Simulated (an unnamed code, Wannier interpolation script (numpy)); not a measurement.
# In: Hall response under strain

Aim: follow the Hall conductivities of In as the cell is strained.

Calculated with the unnamed code; PBE, plane waves, spinors with spin–orbit coupling; Wannier interpolation.

## 1. The starting structure

Symmetry: I4/mmm, No. 139, tetragonal system. Conventional cell: a = 3.251 Å, b = 3.251 Å, c = 4.947 Å, α = 90.00°, β = 90.00°, γ = 90.00°. In has 12 In at 3.25 to 3.38 Å nearest.

As a file:

```cif
data_structure
_symmetry_space_group_name_H-M 'I4/mmm'
_symmetry_Int_Tables_number 139
_cell_length_a 3.2509
_cell_length_b 3.2509
_cell_length_c 4.9474
_cell_angle_alpha 90.000
_cell_angle_beta 90.000
_cell_angle_gamma 90.000
_cell_volume 52.29
loop_
_atom_site_label
_atom_site_type_symbol
_atom_site_symmetry_multiplicity
_atom_site_Wyckoff_symbol
_atom_site_fract_x
_atom_site_fract_y
_atom_site_fract_z
_atom_site_occupancy
In1 In 2 a 0.00000 0.00000 0.00000 1
```

The cell is taken from the Crystallography Open Database. 

## 2. The state with spin–orbit coupling, the unnamed code

A spin Hall current needs spin–orbit coupling here, so the states are spinors from the start. The run fixes the density and the energy scale for the windows of the Wannier step. A path through the zone is solved too, as a test for the model.

Input file input.yaml:

```yaml
crystal:
  lattice:
    - [-1.62547, 1.62547, 2.4737]
    - [1.62547, -1.62547, 2.4737]
    - [1.62547, 1.62547, -2.4737]
  atoms:
    - { symbol: In, position: [0.0, 0.0, 0.0] }
kpoints:
  mp_grid: { grid: [9, 9, 9] }
  band_path:
    path:
      - [0.0, 0.0, 0.0]
      - [0.0, 0.0, 0.5]
      - [0.25, 0.25, 0.25]
      - [0.0, 0.5, 0.0]
      - [0.0, 0.0, 0.0]
      - [0.5, 0.5, -0.5]
    npoints: 15
scf:
  occupations: { method: fermi_dirac, width: 0.05 }
  n_extra_bands: 7
  max_iter: 120
hamiltonian:
  xc: pbe
magnetization:
  noncollinear: true
  spin_orbit: true
output:
  write_bands: true
  eigenvalues: true
checkpoint:
  write: ck
```

The run is started by

```sh
$ dft run input.yaml --threads 2 --pin off --max-ram 5120MiB --backend cpu --events-out ev --progress --plain --runs-dir out
```

Numbers of over 12 decimals in the logs are rounded to 6 here.

Output:

```text
scf.n_extra_bands = 7 over 13 filled bands (N_el = 13.0): the run solves 20 bands
Engine: dft, aarch64-unknown-linux-gnu
Pseudopotentials: kind: paw_fr
Pseudopotential: In, paw_fr, valence charge 13, recommended cutoff 420 eV (normal), In.paw#standard-fr
Functional definition: PBE
  parameter kappa = 0.804
  parameter beta = 0.066725
  exchange = pbe_x(kappa = kappa, mu = beta*pi^2/3)
[...]
k-point 0: bands = [... 9 lower, -3.8763, 0.7228, 0.7228, 20.2304, 20.2304, 21.0961, 21.0961, 21.2245, ... 3 higher]
  k-point 1: bands = [... 9 lower, -3.8857, 1.1016, 1.1016, 18.6998, 18.6998, 19.3302, 19.3302, 19.7392, ... 3 higher]
  k-point 2: bands = [... 9 lower, -3.8485, 2.2519, 2.2519, 16.4306, 16.4306, 17.0044, 17.0044, 17.5821, ... 3 higher]
  k-point 74: bands = [... 9 lower, -3.6826, 7.4733, 7.4733, 7.8129, 7.8129, 13.1809, 13.1809, 15.2297, ... 3 higher]
[key lines of the parts left out:]
SCF converged after 7 iterations
Magnetization: |M| = 0.0000 μB,  M = (+0.0000, +0.0000, +0.0000) μB
Free energy (F): -5599.744279 eV
Fermi energy:    10.325556 eV
```

Wall time 4.5 s (2 threads of Arm Neoverse V2, shared host); peak memory 0.38 GiB.

This step gave:

```yaml
fermi_energy: 10.33 eV
```

The run, held to time reversal, converged; its Fermi energy lies at 10.33 eV on this program's zero.

## 3. Wannier functions

Hall sums need up to millions of k-points, far too many to solve directly. Wannier functions carry the Hamiltonian from a coarse mesh to any point. States in the frozen window are kept exactly on the mesh, and the wide outer window gives the s and p orbitals states to project on.

Trial orbitals: In 5s and In 5p (8 spinor functions). The windows are counted from the Fermi energy of the run before: outer to 16.0 eV above it, frozen to 1.3 eV.

input.yaml, the sections that differ from step 2:

```yaml
kpoints:
  mp_grid: { grid: [9, 9, 9] }
checkpoint:
  read: ck
output:
  wannier:
    kmesh: [6, 6, 6]
    projections: [{ species: In, l: s, shell: 5 }, { species: In, l: p, shell: 5 }]
    seedname: w
    disentanglement: { window: [0.57, 26.36], frozen_window: [0.57, 11.66] }
# crystal, scf, hamiltonian, magnetization: as in step 2
```

Output:

```text
[...]
Crystal: 1 atoms, lattice volume = 26.144 Å³
Basis set: ecut = 420 eV, 533 PW (Γ)
Bands: 20, of which v1, the nominal top of the filled ones, is band 13 counted from 1 (12 counted from 0)
Symmetry: 16 space group operations + 16 with time reversal
[...]
k-points: 75 of 729
Projection manifold: j_resolved (fully-relativistic pseudo-atomic orbitals)
[...]
k-point 0: bands = [... 9 lower, -3.8768, 0.7227, 0.7227, 20.2303, 20.2303, 21.0960, 21.0960, 21.2244, ... 3 higher]
  k-point 1: bands = [... 9 lower, -3.8861, 1.1015, 1.1015, 18.6997, 18.6997, 19.3302, 19.3302, 19.7391, ... 3 higher]
  k-point 2: bands = [... 9 lower, -3.8490, 2.2519, 2.2519, 16.4305, 16.4305, 17.0043, 17.0043, 17.5820, ... 3 higher]
  k-point 74: bands = [... 9 lower, -3.6831, 7.4732, 7.4732, 7.8129, 7.8129, 13.1809, 13.1809, 15.2296, ... 3 higher]
[key lines of the parts left out:]
SCF converged after 3 iterations
Magnetization: |M| = 0.0000 μB,  M = (+0.0000, +0.0000, +0.0000) μB
Free energy (F): -5599.744279 eV
Fermi energy:    10.325491 eV
```

It took 9.5 s on 2 threads; peak memory 0.46 GiB; 18 s of CPU time.

The run warns that some states missed the solver's threshold; the test on the path below shows whether that reached the model.

The run wrote the overlaps, projections and energies for the next step.

## 4. Interpolation on dense meshes

Now the model is summed over the zone. Several meshes show the convergence; the finer ones use the symmetry of the state to skip equivalent points.

A script picks the subspace from the projections, lowers the spread by a short descent, and takes spin and orbital operators from the orthonormalised projections. Pairs of states closer than 0.02 eV are damped in the spin and orbital sums (the key broadening serves the optics alone). Meshes are rounded to multiples of the Wannier mesh, and the results are averaged over the point group, which imposes its zeros and equalities. The tops of the windows are set anew from the energies on the Wannier mesh. 

Input file berry.in:

```
seed = w
model = projections
fermi_energy = 10.32556
temperature = 300
threads = 2
electrons = 3
meshes = 36 36 36  84 84 84  120 120 120
reduce_mesh = true
outer_window = 0.57 26.32
frozen_window = 0.57 11.72
subspace_iterations = 15
spread_steps = 150
start = atomic
broadening = 0.2
bands_file = bands.tsv
path = 0 0 0  -0 0 0.5  0.25 0.25 0.25  0 0.5 -0  0 0 0  0.5 0.5 -0.5
check_window = 1.39
```

The run is started by

```sh
$ python berry.py berry.in
```

Output:

```text
Wannier interpolation of Berry-phase quantities

 bands 30, functions 8, k-points 216 (6 6 6), neighbours 10
 states in the outer window: 10 to 18; frozen: 2 to 6
 subspace: Omega_I = 12.8339 A^2 after 15 iterations; least singular value of the projections 3.00e-01; spread descent 14 steps; share on the trial orbitals 0.9941
 total spread 19.9812 A^2
   n      centre (A)                     spread (A^2)
   1    0.0000    0.0000    0.0000     1.9864
   2    0.0000    0.0000    0.0000     1.9864
   3    0.0000    0.0000    0.0000     2.7152
   4    0.0000    0.0000    0.0000     2.7152
   5    0.0000    0.0000    0.0000     2.6445
   6    0.0000    0.0000    0.0000     2.6445
[...]
sums are averaged over 32 operations of the point group (16 with time reversal)
 Fermi level of the model for 3 electrons at 300 K: 10.3287 eV (+3 meV from the typed one)

 bands on the path within 1.39 eV of the Fermi level: miss against the run's own, r.m.s. 23.8 meV, largest 71 meV (132 levels)
 model ready after 3 s

 anomalous Hall conductivity at the Fermi level (S/cm)
   mesh            T = 0: yz          zx          xy    |  T: yz          zx          xy       seconds   points summed
   36   36   36          0.0         0.0         0.0  |         0.0         0.0         0.0       2.1     46656
   84   84   84          0.0         0.0         0.0  |         0.0         0.0         0.0       2.3     52704
  120  120  120          0.0         0.0         0.0  |         0.0         0.0         0.0       6.0    138456
 mesh 36 36 36: spin Hall z:xy x:yz y:zx    -116.7    -240.0    -234.8; orbital     793.0    1968.7     912.6; Nernst   0.000   0.000   0.000
 mesh 84 84 84: spin Hall z:xy x:yz y:zx    -124.4    -244.3    -238.9; orbital     757.1    1980.5     880.6; Nernst   0.000   0.000   0.000
 mesh 120 120 120: spin Hall z:xy x:yz y:zx    -124.4    -244.3    -238.9; orbital     758.7    1981.7     882.0; Nernst   0.000   0.000   0.000
 largest part removed by the averaging on the shifted mesh 36 36 36 (noise of model and mesh): ahc 0, shc 3, ohc 30

 at the Fermi level, T = 300 K: states below 3.000, density of states 0.391 /eV a cell
[...]
plasma energies xx yy zz (eV):   10.535   10.535   10.429
[...]
spin Hall conductivity ((hbar/e) S/cm); rows current, columns field
   x         0.0        0.0        0.0
             0.0        0.0     -244.3
             0.0      238.9        0.0
   y         0.0        0.0      244.3
             0.0        0.0        0.0
          -238.9        0.0        0.0
   z         0.0     -124.4        0.0
           124.4        0.0        0.0
             0.0        0.0        0.0
 orbital (atom-centred) Hall conductivity ((hbar/e) S/cm); rows current, columns field
   x         0.0        0.0        0.0
             0.0        0.0     1981.7
             0.0     -882.0        0.0
   y         0.0        0.0    -1981.7
             0.0        0.0        0.0
           882.0        0.0        0.0
   z         0.0      758.7        0.0
          -758.7        0.0        0.0
             0.0        0.0        0.0
[...]
done after 13 s
```

The job ended after 13 s (2 threads; peak memory 0.2 GiB).

The model follows the run's bands within 1.39 eV of the Fermi energy to 24 meV r.m.s. and 71 meV at worst, inside the 50 and 400 meV that were set as limits.

On the meshes from coarse to fine the spin Hall component z:xy at 300 K reads -117, -124 and -124 (hbar/e) S/cm. The last step changes it by under 1 %, so at the Fermi energy the sum has settled for this model.

T = 300 K, mesh [120, 120, 120]; the frozen window ends at +1.4 eV, and values beyond are untested. The spin Hall conductivity by shift of the Fermi energy, zero at the neutral filling; values in (hbar/e) S/cm:

```tsv
shift of the Fermi energy (eV)	z:xy	x:yz	y:zx
-1.50	114	-7.2	-7.6
-1.40	22.7	-18.6	-19.8
-1.35	11.5	-20.6	-21.8
-1.25	1.9	-26	-27.1
-1.20	0.1	-30.4	-31.5
-1.10	-2.4	-44.4	-45.5
-1.00	-4.7	-70.6	-71.9
-0.95	-5.7	-91.3	-92.7
-0.85	-7.7	-152	-154
-0.75	-10.2	-220	-222
-0.70	-11.8	-246	-250
-0.60	-16	-266	-270
-0.55	-18.6	-266	-270
-0.45	-25.4	-266	-271
-0.35	-34.7	-276	-281
-0.30	-41	-286	-289
-0.20	-67.1	-290	-291
-0.10	-98.5	-271	-269
-0.05	-112	-259	-255
0.00	-124	-244	-239
0.05	-134	-225	-219
0.10	-137	-202	-195
0.20	-115	-160	-151
0.30	-93.3	-131	-123
0.35	-85.7	-120	-113
0.45	-74.6	-104	-97.9
0.55	-66.9	-92	-87.9
0.60	-63.8	-87.5	-83.9
0.70	-58.9	-80.2	-77.8
0.75	-56.5	-77.2	-75.4
0.85	-52.7	-72.2	-71.4
0.95	-49.1	-68.3	-68.4
1.00	-47.3	-66.7	-67.3
1.10	-44.2	-63.9	-65.2
1.20	-40.9	-61.6	-63.6
1.25	-39.2	-60.6	-62.9
1.35	-35.7	-58.8	-61.7
1.40	-33.9	-58.1	-61.4
1.50	-30	-56.7	-60.5
```

## 5. Self-consistent run, the unnamed code

The cell is changed (volume strain -0.060, counted from the unstrained cell), and the chain is run anew.

The cell differs from the one that the last finished run ended in (a 3.377 → 3.308 Å, b 3.377 → 3.308 Å, c 3.377 → 3.308 Å).

input.yaml, the sections that differ from step 3:

```yaml
crystal:
  lattice:
    - [-1.59228783, 1.59228783, 2.42320216]
    - [1.59228783, -1.59228783, 2.42320216]
    - [1.59228783, 1.59228783, -2.42320216]
  atoms:
    - { symbol: In, position: [0.0, 0.0, 0.0] }
kpoints:
  mp_grid: { grid: [9, 9, 9] }
  band_path:
    path:
      - [0.0, 0.0, 0.0]
      - [0.0, 0.0, 0.5]
      - [0.25, 0.25, 0.25]
      - [0.0, 0.5, 0.0]
      - [0.0, 0.0, 0.0]
      - [0.5, 0.5, -0.5]
    npoints: 15
output:
  write_bands: true
  eigenvalues: true
checkpoint:
  write: ck
# scf, hamiltonian, magnetization: as in step 3
```

The run is started by

```sh
$ dft run input.yaml --threads 2 --pin off --max-ram 5120MiB --backend cpu --events-out ev --progress --plain --runs-dir out
```

Output:

```text
[...]
Crystal: 1 atoms, lattice volume = 24.575 Å³
Basis set: ecut = 420 eV, 493 PW (Γ)
Bands: 20, of which v1, the nominal top of the filled ones, is band 13 counted from 1 (12 counted from 0)
Symmetry: 16 space group operations + 16 with time reversal
[...]
k-points: 75 of 729
Projection manifold: j_resolved (fully-relativistic pseudo-atomic orbitals)
[...]
k-point 0: bands = [... 9 lower, -3.0294, 1.1789, 1.1789, 21.6956, 21.6956, 22.5569, 22.5569, 22.7031, ... 3 higher]
  k-point 1: bands = [... 9 lower, -3.0417, 1.5767, 1.5767, 20.0505, 20.0505, 20.6763, 20.6763, 21.1715, ... 3 higher]
  k-point 2: bands = [... 9 lower, -2.9976, 2.7880, 2.7880, 17.6394, 17.6394, 18.2094, 18.2094, 19.0410, ... 3 higher]
  k-point 74: bands = [... 9 lower, -2.8033, 8.4480, 8.4480, 8.4943, 8.4943, 14.1703, 14.1703, 16.3120, ... 3 higher]
[key lines of the parts left out:]
SCF converged after 7 iterations
Magnetization: |M| = 0.0000 μB,  M = (+0.0000, +0.0000, +0.0000) μB
Free energy (F): -5599.709205 eV
Fermi energy:    11.266867 eV
```

Elapsed: 4.5 s, on 2 threads; peak memory 0.38 GiB.

Numbers from this step:

* Fermi energy: 11.27 eV

The run, held to time reversal, converged; its Fermi energy lies at 11.27 eV on this program's zero.

## 6. Wannier functions

The Wannier step is made anew for this run.

Trial orbitals: In 5s and In 5p (8 spinor functions). The windows are counted from the Fermi energy of the run before: outer to 16.6 eV above it, frozen to 1.3 eV.

input.yaml, the sections that differ from step 5:

```yaml
kpoints:
  mp_grid: { grid: [9, 9, 9] }
checkpoint:
  read: ck
output:
  wannier:
    kmesh: [6, 6, 6]
    projections: [{ species: In, l: s, shell: 5 }, { species: In, l: p, shell: 5 }]
    seedname: w
    disentanglement: { window: [1.03, 27.91], frozen_window: [1.03, 12.56] }
# crystal, scf, hamiltonian, magnetization: as in step 5
```

Output:

```text
[...]
Crystal: 1 atoms, lattice volume = 24.575 Å³
Basis set: ecut = 420 eV, 493 PW (Γ)
Bands: 20, of which v1, the nominal top of the filled ones, is band 13 counted from 1 (12 counted from 0)
Symmetry: 16 space group operations + 16 with time reversal
[...]
k-points: 75 of 729
Projection manifold: j_resolved (fully-relativistic pseudo-atomic orbitals)
[...]
k-point 0: bands = [... 9 lower, -3.0294, 1.1789, 1.1789, 21.6956, 21.6956, 22.5569, 22.5569, 22.7031, ... 3 higher]
  k-point 1: bands = [... 9 lower, -3.0417, 1.5767, 1.5767, 20.0505, 20.0505, 20.6763, 20.6763, 21.1714, ... 3 higher]
  k-point 2: bands = [... 9 lower, -2.9976, 2.7879, 2.7879, 17.6394, 17.6394, 18.2094, 18.2094, 19.0410, ... 3 higher]
  k-point 74: bands = [... 9 lower, -2.8034, 8.4480, 8.4480, 8.4943, 8.4943, 14.1703, 14.1703, 16.3120, ... 3 higher]
[key lines of the parts left out:]
SCF converged after 3 iterations
Magnetization: |M| = 0.0000 μB,  M = (+0.0000, +0.0000, +0.0000) μB
Free energy (F): -5599.709205 eV
Fermi energy:    11.266865 eV
```

The job ended after 9.4 s (2 threads; peak memory 0.48 GiB).

The run warns that some states missed the solver's threshold; the test on the path below shows whether that reached the model.

The run wrote the overlaps, projections and energies for the next step.

## 7. Berry-phase sums

The script again builds its own model from the overlaps and sums it.

Input file berry.in:

```
seed = w
model = projections
fermi_energy = 11.26687
temperature = 300
threads = 2
electrons = 3
meshes = 42 42 42  84 84 84  126 126 126
reduce_mesh = true
outer_window = 1.03 27.86
frozen_window = 1.03 12.61
subspace_iterations = 15
spread_steps = 150
start = atomic
broadening = 0.1
bands_file = bands.tsv
path = 0 0 0  -0 0 0.5  0.25 0.25 0.25  0 0.5 0  0 0 0  0.5 0.5 -0.5
check_window = 1.35
```

The run is started by

```sh
$ python berry.py berry.in
```

Output:

```text
Wannier interpolation of Berry-phase quantities

 bands 30, functions 8, k-points 216 (6 6 6), neighbours 10
 states in the outer window: 10 to 18; frozen: 2 to 6
 subspace: Omega_I = 12.7839 A^2 after 15 iterations; least singular value of the projections 2.73e-01; spread descent 14 steps; share on the trial orbitals 0.9940
 total spread 19.8739 A^2
   n      centre (A)                     spread (A^2)
   1    0.0000    0.0000    0.0000     1.9790
   2    0.0000    0.0000    0.0000     1.9790
   3    0.0000    0.0000    0.0000     2.7025
   4    0.0000    0.0000    0.0000     2.7025
   5    0.0000    0.0000    0.0000     2.6277
   6    0.0000    0.0000    0.0000     2.6277
[...]
sums are averaged over 32 operations of the point group (16 with time reversal)
 Fermi level of the model for 3 electrons at 300 K: 11.2512 eV (-16 meV from the typed one)

 bands on the path within 1.35 eV of the Fermi level: miss against the run's own, r.m.s. 22.8 meV, largest 69 meV (136 levels)
 model ready after 3 s

 anomalous Hall conductivity at the Fermi level (S/cm)
   mesh            T = 0: yz          zx          xy    |  T: yz          zx          xy       seconds   points summed
   42   42   42          0.0         0.0         0.0  |         0.0         0.0         0.0       3.3     74088
   84   84   84          0.0         0.0         0.0  |         0.0         0.0         0.0       2.3     52704
  126  126  126          0.0         0.0         0.0  |         0.0         0.0         0.0       6.9    156816
 mesh 42 42 42: spin Hall z:xy x:yz y:zx     -17.6    -166.1    -164.5; orbital     726.0    2040.7     821.8; Nernst   0.000   0.000   0.000
 mesh 84 84 84: spin Hall z:xy x:yz y:zx     -23.9    -165.4    -163.4; orbital     710.9    2050.1     809.7; Nernst   0.000   0.000   0.000
 mesh 126 126 126: spin Hall z:xy x:yz y:zx     -22.9    -165.7    -163.8; orbital     710.7    2049.8     809.9; Nernst   0.000   0.000   0.000
 largest part removed by the averaging on the shifted mesh 42 42 42 (noise of model and mesh): ahc 0, shc 2, ohc 13

 at the Fermi level, T = 300 K: states below 3.000, density of states 0.386 /eV a cell
[...]
plasma energies xx yy zz (eV):   10.999   10.999   11.045
[...]
spin Hall conductivity ((hbar/e) S/cm); rows current, columns field
   x         0.0        0.0        0.0
             0.0        0.0     -165.7
             0.0      163.8        0.0
   y         0.0        0.0      165.7
             0.0        0.0        0.0
          -163.8        0.0        0.0
   z         0.0      -22.9        0.0
            22.9        0.0        0.0
             0.0        0.0        0.0
 orbital (atom-centred) Hall conductivity ((hbar/e) S/cm); rows current, columns field
   x         0.0        0.0        0.0
             0.0        0.0     2049.8
             0.0     -809.9        0.0
   y         0.0        0.0    -2049.8
             0.0        0.0        0.0
           809.9        0.0        0.0
   z         0.0      710.7        0.0
          -710.7        0.0        0.0
             0.0        0.0        0.0
[...]
done after 15 s
```

Elapsed: 15 s, on 2 threads; peak memory 0.2 GiB; 29 s of CPU time.

The model follows the run's bands within 1.35 eV of the Fermi energy to 23 meV r.m.s. and 69 meV at worst, inside the 50 and 400 meV that were set as limits.

On the meshes from coarse to fine the spin Hall component z:xy at 300 K reads -18, -24 and -23 (hbar/e) S/cm. The value is small, and the last step changes it by about 1.

(Continued in part 2 of 2.)

[Logs and program files are shortened in this print: banners, set-up blocks, solver, clock and traceback lines can be left out without a mark of their own.]

[Logs are printed without paths, hosts, clocks, repeated set-up lines and the standing remarks that a program may print on its own settings, such as how far it seeks lower states.]

[Hosts, paths, dates, database ids (printed as entryN), source tags and the programs' standing remarks are cut or masked in the printed files.]

[Where a cell is said to come from a database of computed structures, the database is the Materials Project.]

[Lattice constants of own cells that a recipe calls measured were typed without a cited source.]
